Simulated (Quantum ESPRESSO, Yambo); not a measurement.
Planning a run of Quantum ESPRESSO 7.5 on FeS2 (Marcasite). The input:

```
&control
  calculation = 'bands'
  prefix = 'x'
  outdir = 'o'
  pseudo_dir = 'pseudo'
/
&system
  ibrav = 0
  nat = 6
  ntyp = 2
  ecutwfc = 82.0
  nbnd = 34
  force_symmorphic = .true.
/
&electrons
  conv_thr = 1e-9
  electron_maxstep = 80
  diago_full_acc = .true.
  diago_thr_init = 5e-6
/
ATOMIC_SPECIES
  Fe 55.845 Fe.upf
  S 32.06 S.upf
CELL_PARAMETERS angstrom
  4.4400000000 0.0000000000 0.0000000000
  0.0000000000 5.3900000000 0.0000000000
  0.0000000000 0.0000000000 3.3700000000
ATOMIC_POSITIONS crystal
  Fe 0.0000000000 0.0000000000 0.0000000000
  Fe 0.5000000000 0.5000000000 0.5000000000
  S 0.2030000000 0.3750000000 0.0000000000
  S 0.2970000000 0.8750000000 0.5000000000
  S 0.7970000000 0.6250000000 0.0000000000
  S 0.7030000000 0.1250000000 0.5000000000
K_POINTS crystal
  100
  0.00000000 0.00000000 0.00000000 1
  0.06250000 0.00000000 0.00000000 1
  0.12500000 0.00000000 0.00000000 1
  0.18750000 0.00000000 0.00000000 1
  0.25000000 0.00000000 0.00000000 1
  0.31250000 0.00000000 0.00000000 1
  0.37500000 0.00000000 0.00000000 1
  0.43750000 0.00000000 0.00000000 1
  0.50000000 0.00000000 0.00000000 1
  0.50000000 0.06250000 0.00000000 1
  0.50000000 0.12500000 0.00000000 1
  0.50000000 0.18750000 0.00000000 1
  0.50000000 0.25000000 0.00000000 1
  0.50000000 0.31250000 0.00000000 1
  0.50000000 0.37500000 0.00000000 1
  0.50000000 0.43750000 0.00000000 1
  0.50000000 0.50000000 0.00000000 1
  0.43750000 0.50000000 0.00000000 1
  0.37500000 0.50000000 0.00000000 1
  0.31250000 0.50000000 0.00000000 1
  0.25000000 0.50000000 0.00000000 1
  0.18750000 0.50000000 0.00000000 1
  0.12500000 0.50000000 0.00000000 1
  0.06250000 0.50000000 0.00000000 1
  0.00000000 0.50000000 0.00000000 1
  0.00000000 0.43750000 0.00000000 1
  0.00000000 0.37500000 0.00000000 1
  0.00000000 0.31250000 0.00000000 1
  0.00000000 0.25000000 0.00000000 1
  0.00000000 0.18750000 0.00000000 1
  0.00000000 0.12500000 0.00000000 1
  0.00000000 0.06250000 0.00000000 1
  0.00000000 0.00000000 0.00000000 1
  0.00000000 0.00000000 0.06250000 1
  0.00000000 0.00000000 0.12500000 1
  0.00000000 0.00000000 0.18750000 1
  0.00000000 0.00000000 0.25000000 1
  0.00000000 0.00000000 0.31250000 1
  0.00000000 0.00000000 0.37500000 1
  0.00000000 0.00000000 0.43750000 1
  0.00000000 0.00000000 0.50000000 1
  0.06250000 0.00000000 0.50000000 1
  0.12500000 0.00000000 0.50000000 1
  0.18750000 0.00000000 0.50000000 1
  0.25000000 0.00000000 0.50000000 1
  0.31250000 0.00000000 0.50000000 1
  0.37500000 0.00000000 0.50000000 1
  0.43750000 0.00000000 0.50000000 1
  0.50000000 0.00000000 0.50000000 1
  0.50000000 0.06250000 0.50000000 1
  0.50000000 0.12500000 0.50000000 1
  0.50000000 0.18750000 0.50000000 1
  0.50000000 0.25000000 0.50000000 1
  0.50000000 0.31250000 0.50000000 1
  0.50000000 0.37500000 0.50000000 1
  0.50000000 0.43750000 0.50000000 1
  0.50000000 0.50000000 0.50000000 1
  0.43750000 0.50000000 0.50000000 1
  0.37500000 0.50000000 0.50000000 1
  0.31250000 0.50000000 0.50000000 1
  0.25000000 0.50000000 0.50000000 1
  0.18750000 0.50000000 0.50000000 1
  0.12500000 0.50000000 0.50000000 1
  0.06250000 0.50000000 0.50000000 1
  0.00000000 0.50000000 0.50000000 1
  0.00000000 0.43750000 0.50000000 1
  0.00000000 0.37500000 0.50000000 1
  0.00000000 0.31250000 0.50000000 1
  0.00000000 0.25000000 0.50000000 1
  0.00000000 0.18750000 0.50000000 1
  0.00000000 0.12500000 0.50000000 1
  0.00000000 0.06250000 0.50000000 1
  0.00000000 0.00000000 0.50000000 1
  0.50000000 0.00000000 0.00000000 1
  0.50000000 0.00000000 0.06250000 1
  0.50000000 0.00000000 0.12500000 1
  0.50000000 0.00000000 0.18750000 1
  0.50000000 0.00000000 0.25000000 1
  0.50000000 0.00000000 0.31250000 1
  0.50000000 0.00000000 0.37500000 1
  0.50000000 0.00000000 0.43750000 1
  0.50000000 0.00000000 0.50000000 1
  0.00000000 0.50000000 0.00000000 1
  0.00000000 0.50000000 0.06250000 1
  0.00000000 0.50000000 0.12500000 1
  0.00000000 0.50000000 0.18750000 1
  0.00000000 0.50000000 0.25000000 1
  0.00000000 0.50000000 0.31250000 1
  0.00000000 0.50000000 0.37500000 1
  0.00000000 0.50000000 0.43750000 1
  0.00000000 0.50000000 0.50000000 1
  0.50000000 0.50000000 0.00000000 1
  0.50000000 0.50000000 0.06250000 1
  0.50000000 0.50000000 0.12500000 1
  0.50000000 0.50000000 0.18750000 1
  0.50000000 0.50000000 0.25000000 1
  0.50000000 0.50000000 0.31250000 1
  0.50000000 0.50000000 0.37500000 1
  0.50000000 0.50000000 0.43750000 1
  0.50000000 0.50000000 0.50000000 1
```

The database entry behind the starting cell differs from later determinations by our own check (an axis about 0.6 % short against later determinations), so it need not match the best structure at ambient conditions.

```sh
OMP_NUM_THREADS=1 mpirun -n 4 pw.x -nk 4 -in pw.in > pw.out
```

**Question.** How long will it take on 4 MPI ranks of Arm Neoverse V1, shared host, and how much memory?

It took 32 s; on shared hardware allow 16 s to 64 s. Peak host memory was 0.34 GiB.

[Paths, hosts, dates, memory and timing lines, banners, echoed tables and standing remarks are left out of the program output.]

[Logs are printed without paths, hosts, clocks, repeated set-up lines and the standing remarks that a program may print on its own settings, such as how far it seeks lower states.]

[Runs of the session that timed out or met a known fault of the program may be left out.]

[Hosts, paths, dates, database ids (printed as entryN), source tags and the programs' standing remarks are cut or masked in the printed files.]
